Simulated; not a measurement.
# The energy per atom of Ta (bcc)

A reference phase for chemical potentials: Ta (bcc).

Calculated with an electronic-structure code; plane-wave PAW DFT, r2SCAN; relaxation of a reference phase for chemical potentials; PAW set soft_1.

### 1. The structure

It takes space group Im-3m (No. 229, cubic). Conventional cell: a = 3.306 Å, b = 3.306 Å, c = 3.306 Å, α = 90.00°, β = 90.00°, γ = 90.00°. Nearest to Ta lie 8 Ta at 2.86 Å.

Coordinates:

```cif
data_structure
_symmetry_space_group_name_H-M 'Im-3m'
_symmetry_Int_Tables_number 229
_cell_length_a 3.3058
_cell_length_b 3.3058
_cell_length_c 3.3058
_cell_angle_alpha 90.000
_cell_angle_beta 90.000
_cell_angle_gamma 90.000
_cell_volume 36.13
loop_
_atom_site_label
_atom_site_type_symbol
_atom_site_symmetry_multiplicity
_atom_site_Wyckoff_symbol
_atom_site_fract_x
_atom_site_fract_y
_atom_site_fract_z
_atom_site_occupancy
Ta1 Ta 2 a 0.00000 0.00000 0.00000 1
```

### 2. Reference phase

Cell and atoms are relaxed together, until forces and stress fall under their thresholds.

File Ta.r2scan/input.yaml:

```yaml
crystal:
  lattice:
    - [-1.6529, 1.6529, 1.6529]
    - [1.6529, -1.6529, 1.6529]
    - [1.6529, 1.6529, -1.6529]
  atoms:
    - { symbol: Ta, position: [0.0, 0.0, 0.0] }
basis:
  ecutwfc: 500
  xc_grid: 2
hamiltonian:
  xc: r2scan
  pseudopotentials: { kind: paw, paw: { folder: soft_1 } }
kpoints:
  mp_grid: { grid: [16, 16, 16] }
scf:
  occupations: { method: fermi_dirac, width: 0.05 }
  max_iter: 150
output:
  forces: true
  stress: true
relax:
  f_tol: 0.01
  max_steps: 60
  cell: {}
checkpoint:
  write: "../Ta.r2scan.run"
  compress: false
  write_wavefunctions: false
  write_every: 100000
```

Started as:

```
dft run input.yaml --threads 4 --pin off --max-ram 13189MiB --backend cpu --events-out ev --progress --plain --runs-dir out
```

Numbers of over 12 decimals in the logs are rounded to 6 here.

Log:

```text
[... repeated set-up lines and file paths are left out, and long positions are rounded to six places ...]
Engine: dft, aarch64-unknown-linux-gnu
Pseudopotentials: kind: paw
Pseudopotential: Ta, paw, valence charge 13, recommended cutoff 500 eV (meta_gga), soft_1/Ta.paw
Functional definition: r2SCAN
  parameter k0 = 0.174
  parameter k1 = 0.065
  parameter a1 = 4.9479
  exchange = r2scan_x(k0 = k0, k1 = k1, a1 = a1)
  correlation = r2scan_c
Crystal: 1 atoms, lattice volume = 18.063 Å³
Basis set: ecut = 500 eV, 459 PW (Γ), exchange–correlation on 48×48×48 points (8 copies of the dense FFT grid, shifted against one another)
Bands: 11, of which v1, the nominal top of the filled ones, is band 7 counted from 1 (6 counted from 0)
Symmetry: 48 space group operations
Space group: Im-3m (ITA 229), of the structure as read, at distance tolerance 2.6e-5 Å
k-points: 145 of 4096
Non-local potential: Ta, projectors of the file, l = 0: 3, l = 1: 2, l = 2: 2, l = 3: 1
PAW form: soft (Blöchl's): semilocal exchange-correlation on the pseudo side does not see the compensation charge
PAW frozen core: Ta, regenerated for the run's functional (the file was generated under x = pbe(κ = 0.804, μ = 0.219515), c = pbe(β = 0.066725))
PAW one-centre angular grid: Ta, 590 points (default); XC on 160 Gauss nodes
Initial density: superposition of atomic densities (chi_scale 0.1, normalization cell)
Initial wavefunctions: pseudopotential atomic-orbital guess
Functional: x = r2scan, c = r2scan; τ floored in thin density (d = 2e-4 eV/Å³)
iter 1 solved again at ethr=2.27e-3 eV; its pass at ethr=3.10e-3 eV (dr2=2.96e-1 eV) is discarded
SCF iter   1: F=—  HF=-9945.178653 eV  |F-HF|=—  |Δ(HF+E_count)|=         —  Δρ=4.05e-2  dr2=2.97e-1  dr2_τ=1.68e-2  ethr=2.27e-3  ⟨swp⟩=1.0  Hψ=11252  notcnv=0
preconditioner: auto → none  [metal: Δε(μ)=0.025 eV  Ē_g=8.894 eV  σ=0.050 eV  W_gap=0.12  n_scr=0 (ndim 8)  ℏωp=19.5 eV  f_vac=0.000  D(μ)=1.37/eV (n_scr^D=12)]
SCF iter   2: F=—  HF=-9945.165138 eV  |F-HF|=—  |Δ(HF+E_count)|=   1.35e-2  Δρ=1.77e-2  dr2=3.06e-2  dr2_τ=1.06e-2  ethr=2.27e-3  ⟨swp⟩=2.1  Hψ=2898  notcnv=0
SCF iter   3: F=—  HF=-9945.174579 eV  |F-HF|=—  |Δ(HF+E_count)|=   9.44e-3  Δρ=5.16e-3  dr2=1.62e-3  dr2_τ=2.77e-4  ethr=2.35e-4  ⟨swp⟩=3.0  Hψ=3094  notcnv=0
SCF iter   4: F=—  HF=-9945.176174 eV  |F-HF|=—  |Δ(HF+E_count)|=   1.59e-3  Δρ=4.02e-4  dr2=9.55e-6  dr2_τ=1.13e-6  ethr=1.25e-5  ⟨swp⟩=3.0  Hψ=2641  notcnv=0
SCF iter   5: F=—  HF=-9945.176190 eV  |F-HF|=—  |Δ(HF+E_count)|=   1.62e-5  Δρ=4.33e-5  dr2=2.00e-7  dr2_τ=1.81e-8  ethr=7.35e-8  ⟨swp⟩=2.0  Hψ=2384  notcnv=0
SCF iter   6: F=-9945.176190 eV  HF=-9945.176190 eV  |F-HF|=2.19e-9  |Δ(HF+E_count)|=   8.42e-9  Δρ=4.93e-6  dr2=1.72e-9  dr2_τ=1.54e-10  ethr=7.69e-10  ⟨swp⟩=4.0  Hψ=4421  notcnv=0
SCF 1 converged in 6 iterations: F = -9945.176190 eV  dr2 = 1.72e-9
  greatest PAW one-centre occupation: 0.999 electrons in one spin orbital (limit 2), on the Ta atom at site 0 (counted from 0), in its partial waves of l = 0
relax step   1: F+E_penalty+E_count = -9945.17618995 eV  Δ(F+E_penalty+E_count) = +0.000e0 eV  max|allowed force component| = 0.000e0 eV/Å  Δτ_max = 0.0000 Å  P = +0.266 GPa  Ω = 18.063 Å³  (6 SCF iters, dr2 threshold 1.00e-7 eV, accepted)
[... the SCF cycles and remarks between the steps are left out from here to the last step ...]
relax step   2: F+E_penalty+E_count = -9945.17601701 eV  Δ(F+E_penalty+E_count) = +1.729e-4 eV  max|allowed force component| = 0.000e0 eV/Å  Δτ_max = 0.0000 Å  P = -0.780 GPa  Ω = 18.158 Å³  energy of the carried Pulay correction = -1.948e-5 eV  (4 SCF iters, dr2 threshold 1.00e-7 eV, rejected (line search))
relax step   3: F+E_penalty+E_count = -9945.17620492 eV  Δ(F+E_penalty+E_count) = -1.498e-5 eV  max|allowed force component| = 0.000e0 eV/Å  Δτ_max = 0.0000 Å  P = -0.001 GPa  Ω = 18.087 Å³  energy of the carried Pulay correction = -4.947e-6 eV  (6 SCF iters, accepted)
Initial wavefunctions: pseudopotential atomic-orbital guess (no wavefunctions were taken with the density)
iter 1 solved again at ethr=7.14e-9 eV; its pass at ethr=3.10e-3 eV (dr2=9.28e-7 eV) is discarded
SCF iter   1: F=—  HF=-9945.176211 eV  |F-HF|=—  |Δ(HF+E_count)|=         —  Δρ=3.23e-6  dr2=2.21e-10  dr2_τ=2.14e-9  ethr=7.14e-9  ⟨swp⟩=3.0  Hψ=13434  notcnv=0
SCF iter   2: F=—  HF=-9945.176211 eV  |F-HF|=—  |Δ(HF+E_count)|=  3.86e-10  Δρ=1.52e-6  dr2=4.72e-11  dr2_τ=6.94e-11  ethr=1.70e-12  ⟨swp⟩=2.5  Hψ=2651  notcnv=0
SCF iter   3: F=-9945.176211 eV  HF=-9945.176211 eV  |F-HF|=1.82e-12  |Δ(HF+E_count)|=  4.18e-11  Δρ=1.61e-7  dr2=1.96e-12  dr2_τ=1.53e-12  ethr=1.00e-12  ⟨swp⟩=4.1  Hψ=6215  notcnv=0
SCF 4 converged in 3 iterations: F = -9945.176211 eV  dr2 = 1.96e-12
relax step   4: F+E_penalty+E_count = -9945.17621108 eV  Δ(F+E_penalty+E_count) = -6.153e-6 eV  max|allowed force component| = 0.000e0 eV/Å  Δτ_max = 0.0000 Å  P = -0.001 GPa  Ω = 18.087 Å³  stress off target by 7.63e-4 GPa  SCF on the basis re-selected at this cell (its energy is not comparable with the rows above)  (3 SCF iters)
basis re-selected at this cell: Δ(F+E_penalty+E_count) = -6.153e-6 eV, ΔP = +0.000 GPa vs the last step (what re-selecting the basis moved, of the pressure what is left beyond the Pulay correction that the steps carried, after the strain that the cell walked [...]
SCF converged after 3 iterations
Free energy (F): -9945.176211 eV
Harris-Foulkes:  -9945.176211 eV  (|F-HF|=1.82e-12)
Internal energy: -9945.164264 eV  (E = F + TS)
E sigma→0 (E₀):  -9945.170238 eV
Entropy (-TS):   -0.011947 eV (-11.947 meV/atom)
Fermi energy:    18.236760 eV
--- Per-component energies (eV) ---
  E_band       = -119.314112
  E_kinetic    = 394.122161
  E_local      = -550.133943  (includes V_loc(G=0)·N_el)
  E_nonlocal   = -10.433494
  E_hartree    = 199.086590
  E_xc         = -305.355132
  E_vxc        = -259.718623  (∫ρ·V_xc dr)
  E_paw        = -8332.791416  (= ΣΔE_a)
  E_vpaw       = -104.331841  (= ΣTr[D̂ρ^β])
  E_aug_tail   = 0.000066  (compensation charges beyond the density's cutoff)
  E_vtau       = 13.008346  (kinetic-family band-sum trace: ∫τ·v_τ [+ j·A + Jᵃ·Aᵃ] dr)
  E_ewald      = -1338.902560
  E_core_change = -0.756538  (= ΣΔE_core)
  E_smearing   = -0.011947  (= −TS)
  E_closure    = 0.000000  (closes the sum)
  Σ components = -9945.176211   (vs F -9945.176211, Δ=0.00e0)
--- Forces (eV/Å), atoms counted from 1 ---
  atom   1  Ta     0.00000000    -0.00000000    -0.00000000
  max |Σ_I F_I| component: 3.04e-31 eV/Å
--- Stress (GPa, compression-positive) ---
       -0.000763      -0.000000       0.000000
       -0.000000      -0.000763      -0.000000
        0.000000       0.000000      -0.000763
  P = ⅓ Tr σ = -0.0008 GPa (-0.008 kbar)
--- Relaxed structure (3 steps of the walk, 2 accepted, 1 SCFs on fresh bases) ---
  F+E_penalty+E_count = -9945.17621108 eV   max|allowed force component| = 0.000e0 eV/Å   (the final SCF, on the basis selected at the relaxed cell)
  cell:  # Å, volume = 18.0875 Å³
    - [-1.653634, 1.653634, 1.653634]
    - [1.653634, -1.653634, 1.653634]
    - [1.653634, 1.653634, -1.653634]
  atoms:
    - { symbol: Ta, position: [0.0, 0.0, 0.0] }
```

Elapsed: 3.8 s, on 4 threads of Arm Neoverse V1, shared host; peak memory 0.33 GiB; 14 s of CPU time.

Little changed from the start: no atom moved by 0.005 Å and no cell edge by 0.1 %.

Numbers from this step:

```yaml
energy_per_atom_on_the_program_s_zero: -9945.1702 eV
```

### 3. Summary of results

| Property | Result |
| --- | --- |
| volume per atom, start and end | 18.06 and 18.09 Å³ |
| cell vectors at the end, lengths | 2.864, 2.864, 2.864 Å |

**Reading.** The energy per atom is on the program's own zero and has a meaning only in differences between runs alike.

[Logs are printed without paths, hosts, clocks, repeated set-up lines and the standing remarks that a program may print on its own settings, such as how far it seeks lower states.]

[Elemental Th, Pa, Ac and Ra were run at their measured lattice, without relaxation.]

[Hosts, paths, dates, database ids (printed as entryN), source tags and the programs' standing remarks are cut or masked in the printed files.]
